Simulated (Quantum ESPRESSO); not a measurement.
# CoTe2 (Mattagamite): two couplings from three orders, and a test

Can a spin model with two couplings foretell the energy of a further order of CoTe2 (Mattagamite)?

Calculated with Quantum ESPRESSO 7.5; PBE with U = 3.5 eV on Co d (ortho-atomic projectors); plane waves with GBRV 1.5 PBE potentials, no spin-orbit coupling.

The database entry behind the starting cell is an old determination (1938), so it need not match the best structure at ambient conditions.

### 1. The starting structure

It takes space group Pnnm (No. 58, orthorhombic). Conventional cell: a = 5.301 Å, b = 6.298 Å, c = 3.882 Å, α = 90.00°, β = 90.00°, γ = 90.00°. Nearest to Co lie 6 Te at 2.55 to 2.60 Å. Te has 3 Co at 2.55 to 2.60 Å and 1 Te at 2.92 Å nearest. Farther neighbours and most contacts between anions are not listed.

The cell comes from the Crystallography Open Database.

### 2. The parallel order

All energies count from this run.

Input file pw.in:

```
&CONTROL
  calculation = 'scf'
  prefix = 'pwscf'
  outdir = './tmp'
  pseudo_dir = './pseudo'
  disk_io = 'nowf'
  tprnfor = .true.
  tstress = .true.
/
&SYSTEM
  ibrav = 0
  celldm(1) = 8
  nat = 6
  ntyp = 2
  ecutwfc = 40
  ecutrho = 280
  nbnd = 42
  occupations = 'smearing'
  smearing = 'fd'
  degauss = 0.00734986
  nspin = 2
  starting_magnetization(1) = 0.1765
  starting_magnetization(2) = 0
/
&ELECTRONS
  conv_thr = 1.2d-08
  electron_maxstep = 150
  mixing_beta = 0.3
/
ATOMIC_SPECIES
Co     58.9332 co_pbe_v1.2.uspp.F.UPF
Te    127.6000 te_pbe_v1.uspp.F.UPF
CELL_PARAMETERS alat
   1.2521797733302    0.0000000000000    0.0000000000000
   0.0000000000000    1.4876868916116    0.0000000000000
   0.0000000000000    0.0000000000000    0.9169896019747
ATOMIC_POSITIONS crystal
Co      0.0000000000    0.0000000000    0.0000000000
Co      0.5000000000    0.5000000000    0.5000000000
Te      0.2200000000    0.3600000000    0.0000000000
Te      0.2800000000    0.8600000000    0.5000000000
Te      0.7800000000    0.6400000000    0.0000000000
Te      0.7200000000    0.1400000000    0.5000000000
K_POINTS automatic
4 4 6 0 0 0
HUBBARD {ortho-atomic}
U Co-3d 3.5000
```

Started as:

```sh
> OMP_NUM_THREADS=1 mpirun -n 4 pw.x -nk 4 -in pw.in > pw.out
```

The log of the run:

```text
Program PWSCF v.7.5 starts
     [... lines left out ...]
     number of atoms/cell      =            6
     [... lines left out ...]
     number of electrons       =        58.00
     number of Kohn-Sham states=           42
     kinetic-energy cutoff     =      40.0000  Ry
     charge density cutoff     =     280.0000  Ry
     scf convergence threshold =      1.2E-08
     [... lines left out ...]
      8 Sym. Ops., with inversion, found ( 4 have fractional translation)
     [... lines left out ...]
     number of k points=    36  Fermi-Dirac smearing, width (Ry)=  0.0073
     [... lines left out ...]
     iteration # 25     ecut=    40.00 Ry     beta= 0.30
     [... lines left out ...]
     Magnetic moment per site  (integrated on atomic sphere of radius R)
     atom   1 (R=0.248)  charge= 15.7869  magn=  1.2824
     atom   2 (R=0.248)  charge= 15.7869  magn=  1.2824
     atom   3 (R=0.248)  charge=  2.7227  magn= -0.0665
     atom   4 (R=0.248)  charge=  2.7227  magn= -0.0665
     atom   5 (R=0.248)  charge=  2.7227  magn= -0.0665
     atom   6 (R=0.248)  charge=  2.7227  magn= -0.0665
     [... lines left out ...]
     Tr[ns(  1)] (up, down, total) =   4.60963  3.32586  7.93550
     [... lines left out ...]
     Tr[ns(  2)] (up, down, total) =   4.60963  3.32586  7.93550
     [... lines left out ...]
     the Fermi energy is    10.4767 ev
!    total energy              =    -702.72280754 Ry
     estimated scf accuracy    <          5.4E-09 Ry
     smearing contrib. (-TS)   =      -0.00441221 Ry
     [... lines left out ...]
     total magnetization       =     2.01 Bohr mag/cell
     absolute magnetization    =     3.26 Bohr mag/cell
     convergence has been achieved in  25 iterations
     [... lines left out ...]
     Total force =     0.028479     Total SCF correction =     0.000012
     [... lines left out ...]
          total   stress  (Ry/bohr**3)                   (kbar)     P=       65.55
     [... lines left out ...]
   JOB DONE.
```

Run time: 2 min. Hardware: 4 MPI ranks of Arm Neoverse V2, shared host; peak memory 0.73 GiB; 8 min of CPU time.

Spin moment in the atom's sphere by atom:

| atom | spin moment in the atom's sphere (μB) |
| --- | --- |
| Co1 | 1.28 |
| Co2 | 1.28 |
| Te3 | -0.07 |
| Te4 | -0.07 |
| Te5 | -0.07 |
| Te6 | -0.07 |

Numbers from this step:

```yaml
smearing_term_ts: 0.06003 eV
pressure: 6.555 GPa
magnetization: 2.011 μB
absolute_magnetization: 3.261 μB
final_state: ferromagnetic
```

### 3. The orders used for the fit

The other orders were run with the same settings, on meshes that hold the same points. Free energies are divided by the number of Co atoms; q is in fractions of the reciprocal vectors of the first run's cell.

| order | atoms | mesh | free energy (eV) | eV per Co | largest moment (μB) |
| --- | --- | --- | --- | --- | --- |
| F ++ | 6 | 4×4×6 | -9561.0309 | -4780.5154 | 1.28 |
| AF +- | 6 | 4×4×6 | -9560.7669 | -4780.3835 | 1.24 |
| AF q=(1/2,1/2,0) +-+- | 12 | 2×4×6 | -19121.6198 | -4780.4049 | 1.31 |

### 4. Counting neighbours

With E = −Σ J e_i·e_j over ordered pairs of unit vectors, turning a neighbour from parallel to opposed costs 2J a Co atom. So an order lies 2 Σ n J over the parallel one, n being the opposed neighbours in each shell.

| shell | distance (Å) | neighbours | opposed in AF +- | opposed in AF q=(1/2,1/2,0) +-+- | opposed in AF q=(0,1/2,0) +-+- |
| --- | --- | --- | --- | --- | --- |
| J1 | 3.88 | 2 | 0 | 0 | 0 |
| J2 | 4.55 | 8 | 8 | 4 | 4 |
| J3 | 5.30 | 2 | 0 | 2 | 0 |
| J4 | 6.30 | 2 | 0 | 2 | 2 |

Only J2 and J3 are kept; nearer shells have no opposed neighbours in these orders and drop out.

### 5. Solving

```
2 × 8 × J2 = +132.0 meV    (AF +-)
2 × 4 × J2 + 2 × 2 × J3 = +110.5 meV    (AF q=(1/2,1/2,0) +-+-)
J2 = +8.25 meV
J3 = +11.12 meV
```

### 6. The test

The couplings now give the orders that were left out:

```
2 × 4 × (+8.25) = +66.0 meV    (AF q=(0,1/2,0) +-+-)
```

The runs themselves:

| order | atoms | mesh | free energy (eV) | eV per Co | largest moment (μB) | over the parallel order (meV) | foretold (meV) |
| --- | --- | --- | --- | --- | --- | --- | --- |
| AF q=(0,1/2,0) +-+- | 12 | 4×2×6 | -19121.6822 | -4780.4206 | 1.25 | +94.9 | +66.0 |

### 7. Results

```
J2 (Co–Co at 4.55 Å)                : 8.25 meV
J3 (Co–Co at 5.30 Å)                : 11.1 meV
largest miss on the orders left out : 29 meV
```

In words: The model misses the order left out by 29 meV, 22 % of the largest energy difference, so it holds only roughly. The largest moment changes by 5.1 % between the orders. Shells that were dropped are folded into the couplings or show in the miss. Energies are free energies at an electronic temperature of 1160 K, which lowers moments and differences where the moments are itinerant.

[Logs and program files are shortened in this print: banners, set-up blocks, solver, clock and traceback lines can be left out without a mark of their own.]

[Logs are printed without paths, hosts, clocks, repeated set-up lines and the standing remarks that a program may print on its own settings, such as how far it seeks lower states.]

[Hosts, paths, dates, database ids (printed as entryN), source tags and the programs' standing remarks are cut or masked in the printed files.]

[Where a cell is said to come from a database of computed structures, the database is the Materials Project.]
